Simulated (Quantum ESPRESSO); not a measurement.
**CrB2: parallel and opposed starts**

Aim: find out which collinear order of CrB2 costs least.

Calculated with Quantum ESPRESSO 7.5; PBE; plane waves with GBRV 1.5 PBE potentials, no spin-orbit coupling.

Report form: the programs' logs are mostly left out.

## (1) Set-up

It takes space group P6/mmm (No. 191, hexagonal). Conventional cell: a = 2.970 Å, b = 2.970 Å, c = 3.070 Å, α = 90.00°, β = 90.00°, γ = 120.00°. Nearest to Cr lie 12 B at 2.30 Å. Nearest to B lie 3 B at 1.71 Å and 6 Cr at 2.30 Å. Farther neighbours are not listed.

Coordinates:

```cif
data_structure
_symmetry_space_group_name_H-M 'P 1'
_symmetry_Int_Tables_number 1
_cell_length_a 2.9700
_cell_length_b 2.9700
_cell_length_c 3.0700
_cell_angle_alpha 90.000
_cell_angle_beta 90.000
_cell_angle_gamma 120.000
_cell_volume 23.45
loop_
_atom_site_label
_atom_site_type_symbol
_atom_site_fract_x
_atom_site_fract_y
_atom_site_fract_z
_atom_site_occupancy
Cr1 Cr 0.00000 0.00000 0.00000 1
B2 B 0.33333 0.66667 0.50000 1
B3 B 0.66667 0.33333 0.50000 1
```

The cell comes from the Crystallography Open Database.

## (2) Start 1: ferro +

The signs are those of the starting moments on the seeded atoms, the atoms that are given a moment.

The input, pw.in:

```
&CONTROL
  calculation = 'scf'
  prefix = 'pwscf'
  outdir = './tmp'
  pseudo_dir = './pseudo'
  disk_io = 'nowf'
/
&SYSTEM
  ibrav = 0
  nat = 3
  ntyp = 2
  ecutwfc = 40
  ecutrho = 280
  nbnd = 18
  occupations = 'smearing'
  smearing = 'fd'
  degauss = 0.00734986
  nspin = 2
  starting_magnetization(1) = 0.1786
  starting_magnetization(2) = 0
/
&ELECTRONS
  conv_thr = 6d-09
  electron_maxstep = 150
  mixing_beta = 0.3
/
ATOMIC_SPECIES
Cr     51.9961 cr_pbe_v1.5.uspp.F.UPF
B      10.8100 b_pbe_v1.4.uspp.F.UPF
CELL_PARAMETERS angstrom
   2.9700000000    0.0000000000    0.0000000000
  -1.4850000000    2.5720954492    0.0000000000
   0.0000000000    0.0000000000    3.0700000000
ATOMIC_POSITIONS crystal
Cr      0.0000000000    0.0000000000    0.0000000000
B       0.3333333333    0.6666666667    0.5000000000
B       0.6666666667    0.3333333333    0.5000000000
K_POINTS automatic
10 10 10 0 0 0
```

Command:

```sh
$ OMP_NUM_THREADS=1 mpirun -n 2 pw.x -nk 2 -in pw.in > pw.out
```

The job ended after 16 s (2 MPI ranks of Arm Neoverse V2, shared host; peak memory 0.17 GiB).

Spin moment in the atom's sphere by atom:

```tsv
atom	spin moment in the atom's sphere (μB)
Cr1	1.22
B2	-0.01
B3	-0.01
```

Numbers from this step:

- smearing term TS: 0.06763 eV
- magnetization: 1.286 μB
- absolute magnetization: 1.388 μB
- final state: ferromagnetic

## (3) Run 2, typed as antiferro q=(0,1/2,0) +−

This order needs a doubled cell of 6 atoms. The wavevector q is in fractions of the reciprocal vectors of the crystal's primitive cell, as the cells of these inputs are built from it; moments change sign between cells as cos(2π q·R).

The input, pw.in:

```
&CONTROL
  calculation = 'scf'
  prefix = 'pwscf'
  outdir = './tmp'
  pseudo_dir = './pseudo'
  disk_io = 'nowf'
/
&SYSTEM
  ibrav = 0
  nat = 6
  ntyp = 3
  ecutwfc = 40
  ecutrho = 280
  nbnd = 29
  occupations = 'smearing'
  smearing = 'fd'
  degauss = 0.00734986
  nspin = 2
  starting_magnetization(1) = 0.1786
  starting_magnetization(2) = -0.1786
  starting_magnetization(3) = 0
/
&ELECTRONS
  conv_thr = 1.2d-08
  electron_maxstep = 150
  mixing_beta = 0.3
/
ATOMIC_SPECIES
Cr1    51.9961 cr_pbe_v1.5.uspp.F.UPF
Cr2    51.9961 cr_pbe_v1.5.uspp.F.UPF
B      10.8100 b_pbe_v1.4.uspp.F.UPF
CELL_PARAMETERS angstrom
   2.9700000000    0.0000000000    0.0000000000
  -2.9700000000    5.1441908984    0.0000000000
   0.0000000000    0.0000000000    3.0700000000
ATOMIC_POSITIONS crystal
Cr1     0.0000000000    0.0000000000    0.0000000000
Cr2     0.0000000000    0.5000000000    0.0000000000
B       0.3333333333    0.3333333334    0.5000000000
B       0.3333333333    0.8333333333    0.5000000000
B       0.6666666667    0.1666666666    0.5000000000
B       0.6666666667    0.6666666666    0.5000000000
K_POINTS automatic
10 5 10 0 0 0
```

Wall time 86 s (2 MPI ranks); peak memory 0.31 GiB.

Spin moment in the atom's sphere by atom:

```tsv
atom	spin moment in the atom's sphere (μB)
Cr1	1.28
Cr2	-1.28
B3	0.01
B4	-0.01
B5	-0.01
B6	0.01
```

This step gave:

```
smearing term TS       : 0.1033 eV
magnetization          : 0 μB
absolute magnetization : 2.978 μB
final state            : antiferromagnetic
```

## (4) Run 3, typed as antiferro q=(0,0,1/2) +−

This order needs a doubled cell of 6 atoms.

The input, pw.in:

```
&CONTROL
  calculation = 'scf'
  prefix = 'pwscf'
  outdir = './tmp'
  pseudo_dir = './pseudo'
  disk_io = 'nowf'
/
&SYSTEM
  ibrav = 0
  nat = 6
  ntyp = 3
  ecutwfc = 40
  ecutrho = 280
  nbnd = 29
  occupations = 'smearing'
  smearing = 'fd'
  degauss = 0.00734986
  nspin = 2
  starting_magnetization(1) = 0.1786
  starting_magnetization(2) = -0.1786
  starting_magnetization(3) = 0
/
&ELECTRONS
  conv_thr = 1.2d-08
  electron_maxstep = 150
  mixing_beta = 0.3
/
ATOMIC_SPECIES
Cr1    51.9961 cr_pbe_v1.5.uspp.F.UPF
Cr2    51.9961 cr_pbe_v1.5.uspp.F.UPF
B      10.8100 b_pbe_v1.4.uspp.F.UPF
CELL_PARAMETERS angstrom
   2.9700000000    0.0000000000    0.0000000000
  -1.4850000000    2.5720954492    0.0000000000
   0.0000000000    0.0000000000    6.1400000000
ATOMIC_POSITIONS crystal
Cr1     0.0000000000    0.0000000000    0.0000000000
Cr2     0.0000000000    0.0000000000    0.5000000000
B       0.3333333333    0.6666666667    0.2500000000
B       0.3333333333    0.6666666667    0.7500000000
B       0.6666666667    0.3333333333    0.2500000000
B       0.6666666667    0.3333333333    0.7500000000
K_POINTS automatic
10 10 5 0 0 0
```

It took 37 s on 2 MPI ranks; peak memory 0.25 GiB; 75 s of CPU time.

Spin moment in the atom's sphere by atom:

```tsv
atom	spin moment in the atom's sphere (μB)
Cr1	1.37
Cr2	-1.37
B3	0.00
B4	0.00
B5	0.00
B6	0.00
```

Read from the output:

```yaml
smearing_term_ts: 0.1657 eV
magnetization: 0 μB
absolute_magnetization: 3.234 μB
final_state: antiferromagnetic
```

## (5) Run 4 (antiferro q=(0,1/2,1/2) +−)

This order needs a doubled cell of 6 atoms.

The input, pw.in:

```
&CONTROL
  calculation = 'scf'
  prefix = 'pwscf'
  outdir = './tmp'
  pseudo_dir = './pseudo'
  disk_io = 'nowf'
/
&SYSTEM
  ibrav = 0
  nat = 6
  ntyp = 3
  ecutwfc = 40
  ecutrho = 280
  nbnd = 29
  occupations = 'smearing'
  smearing = 'fd'
  degauss = 0.00734986
  nspin = 2
  starting_magnetization(1) = 0.1786
  starting_magnetization(2) = -0.1786
  starting_magnetization(3) = 0
/
&ELECTRONS
  conv_thr = 1.2d-08
  electron_maxstep = 150
  mixing_beta = 0.3
/
ATOMIC_SPECIES
Cr1    51.9961 cr_pbe_v1.5.uspp.F.UPF
Cr2    51.9961 cr_pbe_v1.5.uspp.F.UPF
B      10.8100 b_pbe_v1.4.uspp.F.UPF
CELL_PARAMETERS angstrom
   2.9700000000    0.0000000000    0.0000000000
  -2.9700000000    5.1441908984    0.0000000000
  -1.4850000000    2.5720954492    3.0700000000
ATOMIC_POSITIONS crystal
Cr1     0.0000000000    0.0000000000    0.0000000000
Cr2     0.0000000000    0.5000000000    0.0000000000
B       0.3333333333    0.0833333333    0.5000000000
B       0.3333333333    0.5833333333    0.5000000000
B       0.6666666667    0.9166666666    0.5000000000
B       0.6666666667    0.4166666666    0.5000000000
K_POINTS automatic
10 5 10 0 0 0
```

Elapsed: 1.8 min, on 2 MPI ranks; peak memory 0.3 GiB.

This step gave:

- smearing term TS: 0.1217 eV
- magnetization: 0 μB
- absolute magnetization: 3.093 μB
- final state: antiferromagnetic
- largest moment: 1.327 μB

## (6) Run 5 (no spin polarisation)

The input, pw.in:

```
&CONTROL
  calculation = 'scf'
  prefix = 'pwscf'
  outdir = './tmp'
  pseudo_dir = './pseudo'
  disk_io = 'nowf'
/
&SYSTEM
  ibrav = 0
  nat = 3
  ntyp = 2
  ecutwfc = 40
  ecutrho = 280
  nbnd = 17
  occupations = 'smearing'
  smearing = 'fd'
  degauss = 0.00734986
/
&ELECTRONS
  conv_thr = 6d-09
  electron_maxstep = 150
  mixing_beta = 0.3
/
ATOMIC_SPECIES
Cr     51.9961 cr_pbe_v1.5.uspp.F.UPF
B      10.8100 b_pbe_v1.4.uspp.F.UPF
CELL_PARAMETERS angstrom
   2.9700000000    0.0000000000    0.0000000000
  -1.4850000000    2.5720954492    0.0000000000
   0.0000000000    0.0000000000    3.0700000000
ATOMIC_POSITIONS crystal
Cr      0.0000000000    0.0000000000    0.0000000000
B       0.3333333333    0.6666666667    0.5000000000
B       0.6666666667    0.3333333333    0.5000000000
K_POINTS automatic
10 10 10 0 0 0
```

It took 7.5 s on 2 MPI ranks; peak memory 0.15 GiB; 15 s of CPU time.

Numbers from this step:

```
smearing term TS : 0.08932 eV
final state      : non-magnetic (no spin polarisation)
```

## (7) An input with a fault

As a test, an input with a fault in it is run.

Changes to pw.in since step 6:

```diff
@@ -13,3 +13,3 @@
   ecutrho = 280
-  nbnd = 17
+  nbnd = 18
   occupations = 'smearing'
@@ -17,2 +17,5 @@
   degauss = 0.00734986
+  nspin = 2
+  starting_magnetization(1) = 0.1786
+  starting_magnetization(2) = 0
 /
@@ -20,3 +23,3 @@
   conv_thr = 6d-09
-  electron_maxstep = 150
+  electron_maxstep = 50
   mixing_beta = 0.3
@@ -24,3 +27,3 @@
 ATOMIC_SPECIES
-Cr     51.9961 cr_pbe_v1.5.uspp.F.UPF
+Cr     51.9961 missing.upf
 B      10.8100 b_pbe_v1.4.uspp.F.UPF
```

Wall time 0.5 s (2 MPI ranks); peak memory 0.05 GiB.

The program refused the input before any cycle.

The program's message: “readpp (1): file ./pseudo/missing.upf not found”

The fault put into the input: a potential file that isn't there.

## (8) Energies of the orders

An order is kept where moments of 0.15 μB or more survive with the typed signs; meshes match where a doubled cell samples the same k points as the first cell.

Orders:

```tsv
start	final state	typed order kept	energy over the lowest (meV a seeded atom)	largest site moment (μB)	net moment (μB a cell of the first run)	mesh matched	CPU time (s)
ferro +	ferromagnetic	yes	35.84	1.224	1.286	yes	31.84
antiferro q=(0,1/2,0) +-	antiferromagnetic	yes	0	1.282	0	yes	171.5
antiferro q=(0,0,1/2) +-	antiferromagnetic	yes	50.69	1.369	0	yes	74.57
antiferro q=(0,1/2,1/2) +-	antiferromagnetic	yes	44.51	1.327	0	yes	212.8
no spin polarisation	non-magnetic	-	106.4	0	0	yes	14.8
```

## (9) Summary of results

| Property | Result |
| --- | --- |
| lowest state found | antiferromagnetic (from antiferro q=(0,1/2,0) +-) |
| largest site moment | 1.28 μB |
| next state with moments | ferromagnetic, 35.8 meV a seeded atom higher |
| state without moments | 106 meV a seeded atom higher |

**Reading.** The smearing terms TS of the orders run from 52 to 83 meV a seeded atom, so the differences would change at a smaller width: an order with a larger TS is lowered more by the smearing. Only these 5 starts were compared; other wavevectors, canted and longer-period orders were not. Energies are free energies at an electronic temperature of 1160 K, which lowers moments and differences where the moments are itinerant.

[Logs and program files are shortened in this print: banners, set-up blocks, solver, clock and traceback lines can be left out without a mark of their own.]

[Logs are printed without paths, hosts, clocks, repeated set-up lines and the standing remarks that a program may print on its own settings, such as how far it seeks lower states.]

[Hosts, paths, dates, database ids (printed as entryN), source tags and the programs' standing remarks are cut or masked in the printed files.]

[Where a cell is said to come from a database of computed structures, the database is the Materials Project.]
